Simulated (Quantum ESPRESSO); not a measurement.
# Magnetic state of ScCo2 from several starts, part 2 of 2

Aim: find out which collinear order of ScCo2 costs least.

Quantum ESPRESSO 7.5; PW91; plane waves with GBRV 1.5 PBE potentials, no spin-orbit coupling.

So far: The starting structure; Run 1 (ferro ++++); Run 2 (antiferro ++−−).

## (4) Run 3 (ferri +++−)

pw.in

```
&CONTROL
  calculation = 'scf'
  prefix = 'pwscf'
  outdir = './tmp'
  pseudo_dir = './pseudo'
  disk_io = 'nowf'
/
&SYSTEM
  ibrav = 0
  nat = 6
  ntyp = 3
  ecutwfc = 40
  ecutrho = 280
  nbnd = 59
  input_dft = 'pw91'
  occupations = 'smearing'
  smearing = 'fd'
  degauss = 0.00734986
  nspin = 2
  starting_magnetization(1) = 0
  starting_magnetization(2) = 0.1176
  starting_magnetization(3) = -0.1176
/
&ELECTRONS
  conv_thr = 6d-11
  electron_maxstep = 150
  mixing_beta = 0.3
/
ATOMIC_SPECIES
Sc     44.9559 sc_pbe_v1.uspp.F.UPF
Co1    58.9332 co_pbe_v1.2.uspp.F.UPF
Co2    58.9332 co_pbe_v1.2.uspp.F.UPF
CELL_PARAMETERS angstrom
   0.0000000000    3.4450000000    3.4450000000
   3.4450000000    0.0000000000    3.4450000000
   3.4450000000    3.4450000000    0.0000000000
ATOMIC_POSITIONS crystal
Sc      0.0000000000    0.0000000000    0.0000000000
Sc      0.2500000000    0.2500000000    0.2500000000
Co1     0.6250000000    0.6250000000    0.6250000000
Co1     0.1250000000    0.6250000000    0.6250000000
Co1     0.6250000000    0.6250000000    0.1250000000
Co2     0.6250000000    0.1250000000    0.6250000000
K_POINTS automatic
4 4 4 0 0 0
```

On the command line:

```
$ OMP_NUM_THREADS=1 mpirun -n 2 pw.x -nk 2 -in pw.in > pw.out
```

Output:

```text
     [... lines left out ...]
Program PWSCF v.7.5 starts
     [... lines left out ...]
     number of atoms/cell      =            6
     [... lines left out ...]
     number of electrons       =        90.00
     number of Kohn-Sham states=           59
     kinetic-energy cutoff     =      40.0000  Ry
     charge density cutoff     =     280.0000  Ry
     scf convergence threshold =      6.0E-11
     [... lines left out ...]
     12 Sym. Ops., with inversion, found ( 6 have fractional translation)
     [... lines left out ...]
     number of k points=    13  Fermi-Dirac smearing, width (Ry)=  0.0073
     [... lines left out ...]
     iteration # 61     ecut=    40.00 Ry     beta= 0.30
     [... lines left out ...]
     Magnetic moment per site  (integrated on atomic sphere of radius R)
     atom   1 (R=0.242)  charge=  9.3210  magn= -0.0000
     atom   2 (R=0.242)  charge=  9.3210  magn= -0.0000
     atom   3 (R=0.206)  charge= 15.5204  magn=  0.0000
     atom   4 (R=0.206)  charge= 15.5204  magn=  0.0000
     atom   5 (R=0.206)  charge= 15.5204  magn=  0.0000
     atom   6 (R=0.206)  charge= 15.5204  magn= -0.0001
     [... lines left out ...]
     the Fermi energy is    15.3667 ev
!    total energy              =   -1383.44896618 Ry
     estimated scf accuracy    <          4.3E-11 Ry
     smearing contrib. (-TS)   =      -0.01975057 Ry
     [... lines left out ...]
     total magnetization       =     0.00 Bohr mag/cell
     absolute magnetization    =     0.00 Bohr mag/cell
     convergence has been achieved in  61 iterations
```

Wall time 4.4 min (2 MPI ranks of Arm Neoverse V1, shared host); peak memory 0.38 GiB; 8.9 min of CPU time.

Spin moment in the atom's sphere by atom:

| atom | spin moment in the atom's sphere (μB) |
| --- | --- |
| Sc1 | 0.0000 |
| Sc2 | 0.0000 |
| Co3 | 0.0000 |
| Co4 | 0.0000 |
| Co5 | 0.0000 |
| Co6 | -0.0001 |

Numbers from this step:

```yaml
smearing_term_ts: 0.2687 eV
magnetization: 0 μB
absolute_magnetization: 0 μB
final_state: non-magnetic
```

## (5) Run 4, typed as no spin polarisation

pw.in

```
&CONTROL
  calculation = 'scf'
  prefix = 'pwscf'
  outdir = './tmp'
  pseudo_dir = './pseudo'
  disk_io = 'nowf'
/
&SYSTEM
  ibrav = 0
  nat = 6
  ntyp = 2
  ecutwfc = 40
  ecutrho = 280
  nbnd = 57
  input_dft = 'pw91'
  occupations = 'smearing'
  smearing = 'fd'
  degauss = 0.00734986
/
&ELECTRONS
  conv_thr = 6d-11
  electron_maxstep = 150
  mixing_beta = 0.3
/
ATOMIC_SPECIES
Sc     44.9559 sc_pbe_v1.uspp.F.UPF
Co     58.9332 co_pbe_v1.2.uspp.F.UPF
CELL_PARAMETERS angstrom
   0.0000000000    3.4450000000    3.4450000000
   3.4450000000    0.0000000000    3.4450000000
   3.4450000000    3.4450000000    0.0000000000
ATOMIC_POSITIONS crystal
Sc      0.0000000000    0.0000000000    0.0000000000
Sc      0.2500000000    0.2500000000    0.2500000000
Co      0.6250000000    0.6250000000    0.6250000000
Co      0.1250000000    0.6250000000    0.6250000000
Co      0.6250000000    0.6250000000    0.1250000000
Co      0.6250000000    0.1250000000    0.6250000000
K_POINTS automatic
4 4 4 0 0 0
```

Output:

```text
     [... lines left out ...]
Program PWSCF v.7.5 starts
     [... lines left out ...]
     number of atoms/cell      =            6
     [... lines left out ...]
     number of electrons       =        90.00
     number of Kohn-Sham states=           57
     kinetic-energy cutoff     =      40.0000  Ry
     charge density cutoff     =     280.0000  Ry
     scf convergence threshold =      6.0E-11
     [... lines left out ...]
     48 Sym. Ops., with inversion, found (24 have fractional translation)
     [... lines left out ...]
     number of k points=     8  Fermi-Dirac smearing, width (Ry)=  0.0073
     [... lines left out ...]
     iteration # 24     ecut=    40.00 Ry     beta= 0.30
     [... lines left out ...]
     the Fermi energy is    15.3667 ev
!    total energy              =   -1383.44896618 Ry
     estimated scf accuracy    <          4.0E-11 Ry
     smearing contrib. (-TS)   =      -0.01975057 Ry
     [... lines left out ...]
     convergence has been achieved in  24 iterations
```

Elapsed: 38 s, on 2 MPI ranks; peak memory 0.29 GiB; 75 s of CPU time.

Read from the output:

| Property | Result |
| --- | --- |
| smearing term TS | 0.2687 eV |
| final state | non-magnetic (no spin polarisation) |

## (6) Energies of the orders

An order is kept where moments of 0.15 μB or more survive with the typed signs; meshes match where a doubled cell samples the same k points as the first cell.

Ferrimagnetic means that a moment over 0.15 μB on a transition or rare-earth metal, induced ones included, opposes the net moment. Orders:

| start | final state | typed order kept | energy over the lowest (meV a seeded atom) | largest site moment (μB) | net moment (μB a cell of the first run) | mesh matched | CPU time (s) |
| --- | --- | --- | --- | --- | --- | --- | --- |
| ferro ++++ | ferrimagnetic | yes | 0 | 1.203 | 3.682 | yes | 156.6 |
| antiferro ++-- | non-magnetic | no | 48.36 | 0 | 0 | yes | 574.6 |
| ferri +++- | non-magnetic | no | 48.36 | 0 | 0 | yes | 532.1 |
| no spin polarisation | non-magnetic | - | 48.36 | 0 | 0 | yes | 74.94 |

## (7) The lowest state again, with its states saved

pw.in, as its differences from that of step 5:

```diff
@@ -5,3 +5,3 @@
   pseudo_dir = './pseudo'
-  disk_io = 'nowf'
+  disk_io = 'low'
 /
@@ -9,2 +9,3 @@
   ibrav = 0
+  celldm(1) = 8
   nat = 6
@@ -13,3 +14,3 @@
   ecutrho = 280
-  nbnd = 57
+  nbnd = 65
   input_dft = 'pw91'
@@ -18,2 +19,5 @@
   degauss = 0.00734986
+  nspin = 2
+  starting_magnetization(1) = 0
+  starting_magnetization(2) = 0.1176
 /
@@ -27,6 +31,6 @@
 Co     58.9332 co_pbe_v1.2.uspp.F.UPF
-CELL_PARAMETERS angstrom
-   0.0000000000    3.4450000000    3.4450000000
-   3.4450000000    0.0000000000    3.4450000000
-   3.4450000000    3.4450000000    0.0000000000
+CELL_PARAMETERS alat
+   0.0000000000000    0.8137633124170    0.8137633124170
+   0.8137633124170    0.0000000000000    0.8137633124170
+   0.8137633124170    0.8137633124170    0.0000000000000
 ATOMIC_POSITIONS crystal
```

Output:

```text
     [... lines left out ...]
Program PWSCF v.7.5 starts
     [... lines left out ...]
     number of atoms/cell      =            6
     [... lines left out ...]
     number of electrons       =        90.00
     number of Kohn-Sham states=           65
     kinetic-energy cutoff     =      40.0000  Ry
     charge density cutoff     =     280.0000  Ry
     scf convergence threshold =      6.0E-11
     [... lines left out ...]
     48 Sym. Ops., with inversion, found (24 have fractional translation)
     [... lines left out ...]
     number of k points=     8  Fermi-Dirac smearing, width (Ry)=  0.0073
     [... lines left out ...]
     iteration # 30     ecut=    40.00 Ry     beta= 0.30
     [... lines left out ...]
     Magnetic moment per site  (integrated on atomic sphere of radius R)
     atom   1 (R=0.278)  charge=  9.3312  magn= -0.2856
     atom   2 (R=0.278)  charge=  9.3312  magn= -0.2856
     atom   3 (R=0.237)  charge= 15.5059  magn=  1.2027
     atom   4 (R=0.237)  charge= 15.5059  magn=  1.2027
     atom   5 (R=0.237)  charge= 15.5059  magn=  1.2027
     atom   6 (R=0.237)  charge= 15.5059  magn=  1.2027
     [... lines left out ...]
     the Fermi energy is    15.5504 ev
!    total energy              =   -1383.46318243 Ry
     estimated scf accuracy    <          1.8E-11 Ry
     smearing contrib. (-TS)   =      -0.01659004 Ry
     [... lines left out ...]
     total magnetization       =     3.68 Bohr mag/cell
     absolute magnetization    =     5.96 Bohr mag/cell
     convergence has been achieved in  30 iterations
```

Elapsed: 92 s, on 2 MPI ranks; peak memory 0.35 GiB; 3.1 min of CPU time.

Numbers from this step:

```
smearing term TS       : 0.2257 eV
magnetization          : 3.682 μB
absolute magnetization : 5.963 μB
final state            : ferrimagnetic
largest moment         : 1.203 μB
```

## (8) Projections on atomic orbitals

projwfc.x projects the saved states on orthogonalised atomic orbitals of the pseudopotential files.

Output:

```text
[banner, memory and clock lines left out]
Program PROJWFC v.7.5 starts

     [... lines left out ...]
     IMPORTANT: XC functional enforced from input :
     Exchange-correlation= PW91
                           (   1   4   2   2   0   0   0)
     Any further DFT definition will be discarded
     Please, verify this is what you really want

     G-vector sticks info

     Check: negative core charge=   -0.000036

     Gaussian broadening (read from input): ngauss,degauss=   0    0.010000

     Calling projwave ....

  Problem Sizes
  natomwfc =           78
  nbnd     =           65
  nkstot   =           16
  npwx     =         2397
  nkb      =          108

     Atomic states used for projection
     (read from pseudopotential files):

     state #   1: atom   1 (Sc ), wfc  1 (l=0 m= 1)
     state #   2: atom   1 (Sc ), wfc  2 (l=1 m= 1)
     state #   3: atom   1 (Sc ), wfc  2 (l=1 m= 2)
     state #   4: atom   1 (Sc ), wfc  2 (l=1 m= 3)
     state #   5: atom   1 (Sc ), wfc  3 (l=0 m= 1)
     state #   6: atom   1 (Sc ), wfc  4 (l=2 m= 1)
     state #   7: atom   1 (Sc ), wfc  4 (l=2 m= 2)
     state #   8: atom   1 (Sc ), wfc  4 (l=2 m= 3)
     state #   9: atom   1 (Sc ), wfc  4 (l=2 m= 4)
     state #  10: atom   1 (Sc ), wfc  4 (l=2 m= 5)
     state #  11: atom   1 (Sc ), wfc  5 (l=1 m= 1)
     state #  12: atom   1 (Sc ), wfc  5 (l=1 m= 2)
     state #  13: atom   1 (Sc ), wfc  5 (l=1 m= 3)
     state #  14: atom   2 (Sc ), wfc  1 (l=0 m= 1)
     state #  15: atom   2 (Sc ), wfc  2 (l=1 m= 1)
     state #  16: atom   2 (Sc ), wfc  2 (l=1 m= 2)
     state #  17: atom   2 (Sc ), wfc  2 (l=1 m= 3)
     state #  18: atom   2 (Sc ), wfc  3 (l=0 m= 1)
     state #  19: atom   2 (Sc ), wfc  4 (l=2 m= 1)
     state #  20: atom   2 (Sc ), wfc  4 (l=2 m= 2)
     state #  21: atom   2 (Sc ), wfc  4 (l=2 m= 3)
     state #  22: atom   2 (Sc ), wfc  4 (l=2 m= 4)
     state #  23: atom   2 (Sc ), wfc  4 (l=2 m= 5)
     state #  24: atom   2 (Sc ), wfc  5 (l=1 m= 1)
     state #  25: atom   2 (Sc ), wfc  5 (l=1 m= 2)
     state #  26: atom   2 (Sc ), wfc  5 (l=1 m= 3)
     state #  27: atom   3 (Co ), wfc  1 (l=0 m= 1)
     state #  28: atom   3 (Co ), wfc  2 (l=1 m= 1)
     state #  29: atom   3 (Co ), wfc  2 (l=1 m= 2)
     state #  30: atom   3 (Co ), wfc  2 (l=1 m= 3)
     state #  31: atom   3 (Co ), wfc  3 (l=2 m= 1)
     state #  32: atom   3 (Co ), wfc  3 (l=2 m= 2)
     state #  33: atom   3 (Co ), wfc  3 (l=2 m= 3)
     state #  34: atom   3 (Co ), wfc  3 (l=2 m= 4)
     state #  35: atom   3 (Co ), wfc  3 (l=2 m= 5)
     state #  36: atom   3 (Co ), wfc  4 (l=0 m= 1)
     state #  37: atom   3 (Co ), wfc  5 (l=1 m= 1)
     state #  38: atom   3 (Co ), wfc  5 (l=1 m= 2)
     state #  39: atom   3 (Co ), wfc  5 (l=1 m= 3)
     state #  40: atom   4 (Co ), wfc  1 (l=0 m= 1)
[...]
state #  67: atom   6 (Co ), wfc  2 (l=1 m= 1)
     state #  68: atom   6 (Co ), wfc  2 (l=1 m= 2)
     state #  69: atom   6 (Co ), wfc  2 (l=1 m= 3)
     state #  70: atom   6 (Co ), wfc  3 (l=2 m= 1)
     state #  71: atom   6 (Co ), wfc  3 (l=2 m= 2)
     state #  72: atom   6 (Co ), wfc  3 (l=2 m= 3)
     state #  73: atom   6 (Co ), wfc  3 (l=2 m= 4)
     state #  74: atom   6 (Co ), wfc  3 (l=2 m= 5)
     state #  75: atom   6 (Co ), wfc  4 (l=0 m= 1)
     state #  76: atom   6 (Co ), wfc  5 (l=1 m= 1)
     state #  77: atom   6 (Co ), wfc  5 (l=1 m= 2)
     state #  78: atom   6 (Co ), wfc  5 (l=1 m= 3)

 [... projections of the bands left out ...]

Lowdin Charges:

     Atom #   1: total charge =  10.7485, s =  2.2216, p =  6.8194, d =  1.7076,
                 spin up      =   5.1468, s =  1.1027,
                 spin up      =   5.1468, p =  3.3716, pz=  1.1239, px=  1.1239, py=  1.1239,
                 spin up      =   5.1468, d =  0.6725, dz2=  0.1514, dxz=  0.1233, dyz=  0.1233, dx2-y2=  0.1514, dxy=  0.1233,
                 spin down    =   5.6017, s =  1.1189,
                 spin down    =   5.6017, p =  3.4477, pz=  1.1492, px=  1.1492, py=  1.1492,
                 spin down    =   5.6017, d =  1.0351, dz2=  0.2226, dxz=  0.1966, dyz=  0.1966, dx2-y2=  0.2226, dxy=  0.1966,
                 polarization =  -0.4549, s = -0.0162, p = -0.0761, d = -0.3626,
     Atom #   2: total charge =  10.7485, s =  2.2216, p =  6.8194, d =  1.7076,
                 spin up      =   5.1468, s =  1.1027,
                 spin up      =   5.1468, p =  3.3716, pz=  1.1239, px=  1.1239, py=  1.1239,
                 spin up      =   5.1468, d =  0.6725, dz2=  0.1514, dxz=  0.1233, dyz=  0.1233, dx2-y2=  0.1514, dxy=  0.1233,
                 spin down    =   5.6017, s =  1.1189,
                 spin down    =   5.6017, p =  3.4477, pz=  1.1492, px=  1.1492, py=  1.1492,
                 spin down    =   5.6017, d =  1.0351, dz2=  0.2226, dxz=  0.1966, dyz=  0.1966, dx2-y2=  0.2226, dxy=  0.1966,
                 polarization =  -0.4549, s = -0.0162, p = -0.0761, d = -0.3626,
     Atom #   3: total charge =  17.1016, s =  2.3705, p =  7.1094, d =  7.6217,
                 spin up      =   9.1284, s =  1.1832,
                 spin up      =   9.1284, p =  3.5131, pz=  1.1710, px=  1.1710, py=  1.1710,
                 spin up      =   9.1284, d =  4.4321, dz2=  0.9048, dxz=  0.8742, dyz=  0.8742, dx2-y2=  0.9048, dxy=  0.8742,
                 spin down    =   7.9732, s =  1.1873,
                 spin down    =   7.9732, p =  3.5963, pz=  1.1988, px=  1.1988, py=  1.1988,
                 spin down    =   7.9732, d =  3.1896, dz2=  0.5835, dxz=  0.6742, dyz=  0.6742, dx2-y2=  0.5835, dxy=  0.6742,
                 polarization =   1.1552, s = -0.0042, p = -0.0832, d =  1.2425,
     Atom #   4: total charge =  17.1016, s =  2.3705, p =  7.1094, d =  7.6217,
                 spin up      =   9.1284, s =  1.1832,
                 spin up      =   9.1284, p =  3.5131, pz=  1.1710, px=  1.1710, py=  1.1710,
                 spin up      =   9.1284, d =  4.4321, dz2=  0.9048, dxz=  0.8742, dyz=  0.8742, dx2-y2=  0.9048, dxy=  0.8742,
                 spin down    =   7.9732, s =  1.1873,
                 spin down    =   7.9732, p =  3.5963, pz=  1.1988, px=  1.1988, py=  1.1988,
                 spin down    =   7.9732, d =  3.1896, dz2=  0.5835, dxz=  0.6742, dyz=  0.6742, dx2-y2=  0.5835, dxy=  0.6742,
                 polarization =   1.1552, s = -0.0042, p = -0.0832, d =  1.2425,
     Atom #   5: total charge =  17.1016, s =  2.3705, p =  7.1094, d =  7.6217,
                 spin up      =   9.1284, s =  1.1832,
                 spin up      =   9.1284, p =  3.5131, pz=  1.1710, px=  1.1710, py=  1.1710,
                 spin up      =   9.1284, d =  4.4321, dz2=  0.9048, dxz=  0.8742, dyz=  0.8742, dx2-y2=  0.9048, dxy=  0.8742,
                 spin down    =   7.9732, s =  1.1873,
                 spin down    =   7.9732, p =  3.5963, pz=  1.1988, px=  1.1988, py=  1.1988,
                 spin down    =   7.9732, d =  3.1896, dz2=  0.5835, dxz=  0.6742, dyz=  0.6742, dx2-y2=  0.5835, dxy=  0.6742,
                 polarization =   1.1552, s = -0.0042, p = -0.0832, d =  1.2425,
     Atom #   6: total charge =  17.1016, s =  2.3705, p =  7.1094, d =  7.6217,
                 spin up      =   9.1284, s =  1.1832,
                 spin up      =   9.1284, p =  3.5131, pz=  1.1710, px=  1.1710, py=  1.1710,
                 spin up      =   9.1284, d =  4.4321, dz2=  0.9048, dxz=  0.8742, dyz=  0.8742, dx2-y2=  0.9048, dxy=  0.8742,
                 spin down    =   7.9732, s =  1.1873,
                 spin down    =   7.9732, p =  3.5963, pz=  1.1988, px=  1.1988, py=  1.1988,
                 spin down    =   7.9732, d =  3.1896, dz2=  0.5835, dxz=  0.6742, dyz=  0.6742, dx2-y2=  0.5835, dxy=  0.6742,
                 polarization =   1.1552, s = -0.0042, p = -0.0832, d =  1.2425,
     Spilling Parameter:   0.0011
```

The job ended after 2 s (2 MPI ranks; peak memory 0.11 GiB).

| atom | moment in the sphere (μB) | Löwdin moment (μB) | Löwdin charge (e) |
| --- | --- | --- | --- |
| Sc1 | -0.286 | -0.455 | 10.748 |
| Sc2 | -0.286 | -0.455 | 10.748 |
| Co3 | 1.203 | 1.155 | 17.102 |
| Co4 | 1.203 | 1.155 | 17.102 |
| Co5 | 1.203 | 1.155 | 17.102 |
| Co6 | 1.203 | 1.155 | 17.102 |

## (9) Summary of results

```json
{
 "lowest state found": "ferrimagnetic (from ferro ++++)",
 "largest site moment": "1.20 μB",
 "state without moments": "48.4 meV a seeded atom higher"
}
```

**Reading.** 2 starts lost their moments. The largest moment reads 1.20 μB in the sphere and 1.16 μB by Löwdin projection; a site moment hangs on how space is shared out. Only these 4 starts were compared; other wavevectors, canted and longer-period orders were not. The pseudopotentials were made with another functional, an inconsistency that can move energies. Energies are free energies at an electronic temperature of 1160 K, which lowers moments and differences where the moments are itinerant.

[Logs and program files are shortened in this print: banners, set-up blocks, solver, clock and traceback lines can be left out without a mark of their own.]

[Logs are printed without paths, hosts, clocks, repeated set-up lines and the standing remarks that a program may print on its own settings, such as how far it seeks lower states.]

[Hosts, paths, dates, database ids (printed as entryN), source tags and the programs' standing remarks are cut or masked in the printed files.]

[Where a cell is said to come from a database of computed structures, the database is the Materials Project.]
